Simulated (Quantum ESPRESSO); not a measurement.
**Collinear magnetic orders of NaNiO2 with Quantum ESPRESSO**

Wanted: the moments of NaNiO2 and the energy of each order that was tried.

Program: Quantum ESPRESSO 7.5. Level of theory: PBEsol; plane waves with GBRV 1.5 PBEsol potentials, no spin-orbit coupling. Results are calculated unless marked as measured.

The experiments to compare with:

For NaNiO2, monoclinic Jahn-Teller distorted layered structure (30 g polycrystalline, solid-state synthesis in O2), “Ordering and Spin Waves in NaNiO2 : A Stacked Quantum Ferromagnet” (2004, arxiv:cond-mat/0409727) gives, by neutron diffraction: moment (ordered moment per Ni, approximate) about 1 μB [only stated as consistent with modelling of very weak magnetic Bragg peaks; no refined …].

## (1) The starting structure

Symmetry: C2/m, No. 12, monoclinic system. The conventional cell has a = 5.330 Å, b = 2.860 Å, c = 5.590 Å, α = 90.00°, β = 110.50°, γ = 90.00°. Na has 6 O at 2.29 to 2.34 Å nearest. Nearest to Ni lie 6 O at 1.95 to 2.17 Å. Nearest to O lie 3 Ni at 1.95 to 2.17 Å and 3 Na at 2.29 to 2.34 Å. Farther neighbours and most contacts between anions are not listed.

The cell comes from the Crystallography Open Database.

## (2) Run 1 (ferro +)

The signs are those of the starting moments on the seeded atoms, the atoms that are given a moment.

File pw.in:

```
&CONTROL
  calculation = 'scf'
  prefix = 'pwscf'
  outdir = './tmp'
  pseudo_dir = './pseudo'
  disk_io = 'nowf'
/
&SYSTEM
  ibrav = 0
  nat = 4
  ntyp = 3
  ecutwfc = 40
  ecutrho = 280
  nbnd = 29
  occupations = 'smearing'
  smearing = 'fd'
  degauss = 0.00367493
  nspin = 2
  starting_magnetization(1) = 0
  starting_magnetization(2) = 0.1111
  starting_magnetization(3) = 0
/
&ELECTRONS
  conv_thr = 8d-09
  electron_maxstep = 150
  mixing_beta = 0.3
/
ATOMIC_SPECIES
Na     22.9898 na_pbesol_v1.5.uspp.F.UPF
Ni     58.6934 ni_pbesol_v1.4.uspp.F.UPF
O      15.9990 o_pbesol_v1.2.uspp.F.UPF
CELL_PARAMETERS angstrom
   2.6650000000   -1.4300000000    0.0000000000
   2.6650000000    1.4300000000    0.0000000000
  -1.9576592612    0.0000000000    5.2359975379
ATOMIC_POSITIONS crystal
Na      0.5000000000    0.5000000000    0.5000000000
Ni      0.0000000000    0.0000000000    0.0000000000
O       0.2780000000    0.2780000000    0.7950000000
O       0.7220000000    0.7220000000    0.2050000000
K_POINTS automatic
8 8 4 0 0 0
```

Run with:

```bash
$ OMP_NUM_THREADS=1 mpirun -n 4 pw.x -nk 4 -in pw.in > pw.out
```

What it wrote:

```text
Program PWSCF v.7.5 starts

     Message from routine setup:
     using ibrav=0 with symmetry is DISCOURAGED, use correct ibrav instead

     K-points division:     npool     =       4
     Subspace diagonalization in iterative solution of the eigenvalue problem:

     G-vector sticks info
     --------------------
     sticks:   dense  smooth     PW     G-vecs:    dense   smooth      PW
     Sum         613     343    117                21345     9199    1841

     Using Slab Decomposition

     bravais-lattice index     =            0
     lattice parameter (alat)  =       5.7153  a.u.
     unit-cell volume          =     269.3142 (a.u.)^3
     number of atoms/cell      =            4
     number of atomic types    =            3
     number of electrons       =        39.00
     number of Kohn-Sham states=           29
     kinetic-energy cutoff     =      40.0000  Ry
     charge density cutoff     =     280.0000  Ry
     scf convergence threshold =      8.0E-09
     mixing beta               =       0.3000
     number of iterations used =            8  plain     mixing
     Exchange-correlation= SLA  PW   PSX  PSC
                           (   1   4  10   8   0   0   0)

     celldm(1)=   5.715328  celldm(2)=   0.000000  celldm(3)=   0.000000
     celldm(4)=   0.000000  celldm(5)=   0.000000  celldm(6)=   0.000000

     crystal axes: (cart. coord. in units of alat)
               a(1) = (   0.881160  -0.472818   0.000000 )
               a(2) = (   0.881160   0.472818   0.000000 )
               a(3) = (  -0.647284   0.000000   1.731239 )

     reciprocal axes: (cart. coord. in units 2 pi/alat)
               b(1) = (  0.567434 -1.057490  0.212155 )
               b(2) = (  0.567434  1.057490  0.212155 )
               b(3) = ( -0.000000  0.000000  0.577621 )

     PseudoPot. # 1 for Na read from file:
     na_pbesol_v1.5.uspp.F.UPF
     Pseudo is Ultrasoft, Zval =  9.0
     Generated by new atomic code, or converted to UPF format
     Using radial grid of  819 points,  5 beta functions with:
                l(1) =   0
                l(2) =   0
                l(3) =   1
                l(4) =   1
                l(5) =   2
     Q(r) pseudized with  8 coefficients,  rinner =    1.250   1.250   1.250
                                                       1.250   1.250

     PseudoPot. # 2 for Ni read from file:
     ni_pbesol_v1.4.uspp.F.UPF
     Pseudo is Ultrasoft + core correction, Zval = 18.0
     Generated by new atomic code, or converted to UPF format
     Using radial grid of  865 points,  6 beta functions with:
                l(1) =   0
                l(2) =   0
                l(3) =   1
                l(4) =   1
                l(5) =   2
                l(6) =   2
     Q(r) pseudized with 10 coefficients,  rinner =    0.980   0.980   0.980
                                                       0.980   0.980

     PseudoPot. # 3 for O  read from file:
     o_pbesol_v1.2.uspp.F.UPF
     Pseudo is Ultrasoft + core correction, Zval =  6.0
     Generated by new atomic code, or converted to UPF format
     Using radial grid of  737 points,  5 beta functions with:
                l(1) =   0
                l(2) =   0
                l(3) =   1
                l(4) =   1
                l(5) =   2
     Q(r) pseudized with  8 coefficients,  rinner =    0.900   0.900   0.900
                                                       0.900   0.900

     atomic species   valence    mass     pseudopotential
     Na                9.00    22.98980     Na( 1.00)
     Ni               18.00    58.69340     Ni( 1.00)
     O                 6.00    15.99900     O ( 1.00)

     Starting magnetic structure
     atomic species   magnetization
     Na              0.000
     Ni              0.111
     O               0.000

      4 Sym. Ops., with inversion, found

   Cartesian axes

     site n.     atom                  positions (alat units)
         1        Na     tau(   1) = (   0.5575183   0.0000000   0.8656197  )
         2        Ni     tau(   2) = (   0.0000000   0.0000000   0.0000000  )
         3        O      tau(   3) = (  -0.0246656  -0.0000000   1.3763353  )
         4        O      tau(   4) = (   1.1397022  -0.0000000   0.3549041  )

     number of k points=    78  Fermi-Dirac smearing, width (Ry)=  0.0037
                       cart. coord. in units 2pi/alat
        k(    1) = (   0.0000000   0.0000000   0.0000000), wk =   0.0039062
        k(    2) = (   0.0000000   0.0000000   0.1444052), wk =   0.0078125
        k(    3) = (   0.0000000   0.0000000  -0.2888104), wk =   0.0039062
        k(    4) = (   0.0709292   0.1321863   0.0265193), wk =   0.0156250
        k(    5) = (   0.0709292   0.1321863   0.1709246), wk =   0.0156250
        [... 73 further k-points ...]

     Dense  grid:    21345 G-vectors     FFT dimensions: (  32,  32,  60)

     Smooth grid:     9199 G-vectors     FFT dimensions: (  24,  24,  45)

     Check: negative core charge=   -0.000009
     Generating pointlists ...
     new r_m :   0.3125 (alat units)  1.7858 (a.u.) for type    1
     new r_m :   0.2662 (alat units)  1.5212 (a.u.) for type    2
     new r_m :   0.2662 (alat units)  1.5212 (a.u.) for type    3

     Initial potential from superposition of free atoms

     starting charge      36.9936, renormalised to      39.0000
     Starting wfcs are   26 randomized atomic wfcs +    3 random wfcs

     Self-consistent Calculation

     iteration #  1     ecut=    40.00 Ry     beta= 0.30
     Davidson diagonalization with overlap
     ethr =  1.00E-02,  avg # of iterations =  5.4

     total energy              =    -498.11696120 Ry
     estimated scf accuracy    <      15.02123221 Ry

     total magnetization       =     1.56 Bohr mag/cell
     absolute magnetization    =     1.67 Bohr mag/cell

     iteration #  2     ecut=    40.00 Ry     beta= 0.30
     Davidson diagonalization with overlap
     ethr =  1.00E-02,  avg # of iterations =  2.9

     total energy              =    -501.86723286 Ry
     estimated scf accuracy    <      10.81748650 Ry

     total magnetization       =     0.27 Bohr mag/cell
     absolute magnetization    =     0.29 Bohr mag/cell

     iteration #  3     ecut=    40.00 Ry     beta= 0.30
     Davidson diagonalization with overlap
     ethr =  1.00E-02,  avg # of iterations =  2.0

     total energy              =    -502.70736948 Ry
     estimated scf accuracy    <       0.23336567 Ry

     total magnetization       =     1.00 Bohr mag/cell
     absolute magnetization    =     1.04 Bohr mag/cell

     [... further iterations left out ...]

     iteration # 11     ecut=    40.00 Ry     beta= 0.30
     Davidson diagonalization with overlap
     ethr =  1.89E-08,  avg # of iterations =  1.5

     total energy              =    -502.74255757 Ry
     estimated scf accuracy    <       0.00000123 Ry

     total magnetization       =     1.00 Bohr mag/cell
     absolute magnetization    =     1.03 Bohr mag/cell

     iteration # 12     ecut=    40.00 Ry     beta= 0.30
     Davidson diagonalization with overlap
     ethr =  3.16E-09,  avg # of iterations =  1.3

     total energy              =    -502.74255840 Ry
     estimated scf accuracy    <       0.00000007 Ry

     total magnetization       =     1.00 Bohr mag/cell
     absolute magnetization    =     1.03 Bohr mag/cell

     iteration # 13     ecut=    40.00 Ry     beta= 0.30
     Davidson diagonalization with overlap
     ethr =  1.73E-10,  avg # of iterations =  2.0

     total energy              =    -502.74255875 Ry
     estimated scf accuracy    <       0.00000001 Ry

     total magnetization       =     1.00 Bohr mag/cell
     absolute magnetization    =     1.03 Bohr mag/cell

     iteration # 14     ecut=    40.00 Ry     beta= 0.30
     Davidson diagonalization with overlap
     ethr =  2.64E-11,  avg # of iterations =  1.5

     Magnetic moment per site  (integrated on atomic sphere of radius R)
     atom   1 (R=0.312)  charge=  7.9735  magn=  0.0043
     atom   2 (R=0.266)  charge= 15.2885  magn=  0.7117
     atom   3 (R=0.266)  charge=  5.2896  magn=  0.1209
     atom   4 (R=0.266)  charge=  5.2896  magn=  0.1209

     End of self-consistent calculation

     Number of k-points >= 100: set verbosity='high' to print the bands.

     the Fermi energy is     9.3290 ev

!    total energy              =    -502.74255905 Ry
     estimated scf accuracy    <          2.4E-09 Ry
     smearing contrib. (-TS)   =      -0.00054552 Ry
     internal energy E=F+TS    =    -502.74201353 Ry

     The total energy is F=E-TS. E is the sum of the following terms:
     one-electron contribution =    -345.45460861 Ry
     hartree contribution      =     191.20167621 Ry
     xc contribution           =     -63.62148390 Ry
     ewald contribution        =    -284.86759724 Ry

     total magnetization       =     1.00 Bohr mag/cell
     absolute magnetization    =     1.03 Bohr mag/cell

     convergence has been achieved in  14 iterations

=------------------------------------------------------------------------------=
   JOB DONE.
=------------------------------------------------------------------------------=
```

Run time: 18 s. Hardware: 4 MPI ranks of AMD EPYC 9R14 (Zen 4), shared host; peak memory 0.42 GiB.

Spin moment in the atom's sphere by atom:

```
atom  spin moment in the atom's sphere (μB)
 Na1                                  0.004
 Ni2                                  0.712
  O3                                  0.121
  O4                                  0.121
```

This step gave:

```
smearing term TS       : 0.007422 eV
magnetization          : 0.999 μB
absolute magnetization : 1.034 μB
final state            : ferromagnetic
```

## (3) Run 2, typed as antiferro q=(1/2,1/2,0) +−

This order needs a doubled cell of 8 atoms. The wavevector q is in fractions of the reciprocal vectors of the crystal's primitive cell, as the cells of these inputs are built from it; moments change sign between cells as cos(2π q·R).

File pw.in:

```
&CONTROL
  calculation = 'scf'
  prefix = 'pwscf'
  outdir = './tmp'
  pseudo_dir = './pseudo'
  disk_io = 'nowf'
/
&SYSTEM
  ibrav = 0
  nat = 8
  ntyp = 4
  ecutwfc = 40
  ecutrho = 280
  nbnd = 51
  occupations = 'smearing'
  smearing = 'fd'
  degauss = 0.00367493
  nspin = 2
  starting_magnetization(1) = 0
  starting_magnetization(2) = 0.1111
  starting_magnetization(3) = -0.1111
  starting_magnetization(4) = 0
/
&ELECTRONS
  conv_thr = 1.6d-08
  electron_maxstep = 150
  mixing_beta = 0.3
/
ATOMIC_SPECIES
Na     22.9898 na_pbesol_v1.5.uspp.F.UPF
Ni1    58.6934 ni_pbesol_v1.4.uspp.F.UPF
Ni2    58.6934 ni_pbesol_v1.4.uspp.F.UPF
O      15.9990 o_pbesol_v1.2.uspp.F.UPF
CELL_PARAMETERS angstrom
   5.3300000000   -2.8600000000    0.0000000000
   5.3300000000    0.0000000000    0.0000000000
  -1.9576592612    0.0000000000    5.2359975379
ATOMIC_POSITIONS crystal
Na      0.0000000000    0.5000000000    0.5000000000
Na      0.5000000000    0.5000000000    0.5000000000
Ni1     0.0000000000    0.0000000000    0.0000000000
Ni2     0.5000000000    0.0000000000    0.0000000000
O       0.0000000000    0.2780000000    0.7950000000
O       0.5000000000    0.2780000000    0.7950000000
O       0.0000000000    0.7220000000    0.2050000000
O       0.5000000000    0.7220000000    0.2050000000
K_POINTS automatic
4 8 4 0 0 0
```

What it wrote:

```text
[banner, memory and clock lines left out]
Program PWSCF v.7.5 starts

     Message from routine setup:
     using ibrav=0 with symmetry is DISCOURAGED, use correct ibrav instead

     bravais-lattice index     =            0
     lattice parameter (alat)  =      11.4307  a.u.
     unit-cell volume          =     538.6284 (a.u.)^3
     number of atoms/cell      =            8
     number of atomic types    =            4
     number of electrons       =        78.00
     number of Kohn-Sham states=           51
     kinetic-energy cutoff     =      40.0000  Ry
     charge density cutoff     =     280.0000  Ry
     scf convergence threshold =      1.6E-08
     mixing beta               =       0.3000
     number of iterations used =            8  plain     mixing
     Exchange-correlation= SLA  PW   PSX  PSC
                           (   1   4  10   8   0   0   0)

     celldm(1)=  11.430656  celldm(2)=   0.000000  celldm(3)=   0.000000
     celldm(4)=   0.000000  celldm(5)=   0.000000  celldm(6)=   0.000000

     crystal axes: (cart. coord. in units of alat)
               a(1) = (   0.881160  -0.472818   0.000000 )
               a(2) = (   0.881160   0.000000   0.000000 )
               a(3) = (  -0.323642   0.000000   0.865620 )

     reciprocal axes: (cart. coord. in units 2 pi/alat)
               b(1) = (  0.000000 -2.114980  0.000000 )
               b(2) = (  1.134867  2.114980  0.424310 )
               b(3) = ( -0.000000  0.000000  1.155242 )

     PseudoPot. # 1 for Na read from file:
     na_pbesol_v1.5.uspp.F.UPF
     Pseudo is Ultrasoft, Zval =  9.0

     PseudoPot. # 2 for Ni read from file:
     ni_pbesol_v1.4.uspp.F.UPF
     Pseudo is Ultrasoft + core correction, Zval = 18.0

     PseudoPot. # 3 for Ni read from file:
     ni_pbesol_v1.4.uspp.F.UPF
     Pseudo is Ultrasoft + core correction, Zval = 18.0

     PseudoPot. # 4 for O  read from file:
     o_pbesol_v1.2.uspp.F.UPF
     Pseudo is Ultrasoft + core correction, Zval =  6.0

     atomic species   valence    mass     pseudopotential
     Na                9.00    22.98980     Na( 1.00)
     Ni1              18.00    58.69340     Ni( 1.00)
     Ni2              18.00    58.69340     Ni( 1.00)
     O                 6.00    15.99900     O ( 1.00)

     Starting magnetic structure
     atomic species   magnetization
     Na              0.000
     Ni1             0.111
     Ni2            -0.111
     O               0.000

      4 Sym. Ops., with inversion, found

   Cartesian axes

     site n.     atom                  positions (alat units)
         1        Na     tau(   1) = (   0.2787592   0.0000000   0.4328098  )
         2        Na     tau(   2) = (   0.7193393  -0.2364089   0.4328098  )
         3        Ni1    tau(   3) = (   0.0000000   0.0000000   0.0000000  )
         4        Ni2    tau(   4) = (   0.4405801  -0.2364089   0.0000000  )
         5        O      tau(   5) = (  -0.0123328   0.0000000   0.6881677  )
         6        O      tau(   6) = (   0.4282473  -0.2364089   0.6881677  )
         7        O      tau(   7) = (   0.5698511   0.0000000   0.1774520  )
         8        O      tau(   8) = (   1.0104312  -0.2364089   0.1774520  )

     number of k points=    46  Fermi-Dirac smearing, width (Ry)=  0.0037
                       cart. coord. in units 2pi/alat
        k(    1) = (   0.0000000   0.0000000   0.0000000), wk =   0.0078125
        k(    2) = (   0.0000000   0.0000000   0.2888104), wk =   0.0156250
        k(    3) = (   0.0000000   0.0000000  -0.5776209), wk =   0.0078125
        k(    4) = (   0.1418584   0.2643725   0.0530387), wk =   0.0312500
        k(    5) = (   0.1418584   0.2643725   0.3418491), wk =   0.0312500
        [... 41 further k-points ...]

     Dense  grid:    42695 G-vectors     FFT dimensions: (  64,  54,  60)

     Smooth grid:    18387 G-vectors     FFT dimensions: (  48,  45,  45)

     Check: negative core charge=   -0.000009
     Generating pointlists ...
     new r_m :   0.1562 (alat units)  1.7858 (a.u.) for type    1
     new r_m :   0.1331 (alat units)  1.5212 (a.u.) for type    2
     new r_m :   0.1331 (alat units)  1.5212 (a.u.) for type    3
     new r_m :   0.1331 (alat units)  1.5212 (a.u.) for type    4

     Initial potential from superposition of free atoms

     starting charge      73.9871, renormalised to      78.0000
     Starting wfcs are   52 randomized atomic wfcs

     Self-consistent Calculation

     iteration #  1     ecut=    40.00 Ry     beta= 0.30
     Davidson diagonalization with overlap
     ethr =  1.00E-02,  avg # of iterations =  5.4

     total energy              =    -996.56353235 Ry
     estimated scf accuracy    <      29.32538616 Ry

     total magnetization       =    -0.00 Bohr mag/cell
     absolute magnetization    =     3.02 Bohr mag/cell

     iteration #  2     ecut=    40.00 Ry     beta= 0.30
     Davidson diagonalization with overlap
     ethr =  1.00E-02,  avg # of iterations =  3.1

     total energy              =   -1003.71127693 Ry
     estimated scf accuracy    <      21.10256965 Ry

     total magnetization       =    -0.00 Bohr mag/cell
     absolute magnetization    =     0.38 Bohr mag/cell

     [... further iterations left out ...]

     iteration # 15     ecut=    40.00 Ry     beta= 0.30
     Davidson diagonalization with overlap
     ethr =  1.58E-10,  avg # of iterations =  2.0

     total energy              =   -1005.48207898 Ry
     estimated scf accuracy    <       0.00000002 Ry

     total magnetization       =    -0.00 Bohr mag/cell
     absolute magnetization    =     2.00 Bohr mag/cell

     iteration # 16     ecut=    40.00 Ry     beta= 0.30
     Davidson diagonalization with overlap
     ethr =  2.51E-11,  avg # of iterations =  1.8

     Magnetic moment per site  (integrated on atomic sphere of radius R)
     atom   1 (R=0.156)  charge=  7.9735  magn=  0.0048
     atom   2 (R=0.156)  charge=  7.9735  magn= -0.0048
     atom   3 (R=0.133)  charge= 15.2872  magn=  0.7234
     atom   4 (R=0.133)  charge= 15.2872  magn= -0.7234
     atom   5 (R=0.133)  charge=  5.2903  magn=  0.0948
     atom   6 (R=0.133)  charge=  5.2903  magn= -0.0948
     atom   7 (R=0.133)  charge=  5.2903  magn=  0.0948
     atom   8 (R=0.133)  charge=  5.2903  magn= -0.0948

     End of self-consistent calculation

     [... lines left out ...]
     the Fermi energy is     9.3529 ev

!    total energy              =   -1005.48207915 Ry
     estimated scf accuracy    <          6.8E-09 Ry
     smearing contrib. (-TS)   =      -0.00156796 Ry
     internal energy E=F+TS    =   -1005.48051119 Ry

     The total energy is F=E-TS. E is the sum of the following terms:
     one-electron contribution =    -690.86960891 Ry
     hartree contribution      =     382.36769458 Ry
     xc contribution           =    -127.24340238 Ry
     ewald contribution        =    -569.73519448 Ry

     total magnetization       =    -0.00 Bohr mag/cell
     absolute magnetization    =     2.00 Bohr mag/cell

     convergence has been achieved in  16 iterations
```

Run time: 62 s. Hardware: 4 MPI ranks; peak memory 0.72 GiB.

Spin moment in the atom's sphere by atom:

```
atom  spin moment in the atom's sphere (μB)
 Na1                                  0.005
 Na2                                 -0.005
 Ni3                                  0.723
 Ni4                                 -0.723
  O5                                  0.095
  O6                                 -0.095
  O7                                  0.095
  O8                                 -0.095
```

Numbers from this step:

* smearing term TS: 0.02133 eV
* magnetization: 0 μB
* absolute magnetization: 2.001 μB
* final state: antiferromagnetic

(Continued in part 2 of 2.)

[Logs and program files are shortened in this print: banners, set-up blocks, solver, clock and traceback lines can be left out without a mark of their own.]

[Logs are printed without paths, hosts, clocks, repeated set-up lines and the standing remarks that a program may print on its own settings, such as how far it seeks lower states.]

[Hosts, paths, dates, database ids (printed as entryN), source tags and the programs' standing remarks are cut or masked in the printed files.]

[Where a cell is said to come from a database of computed structures, the database is the Materials Project.]
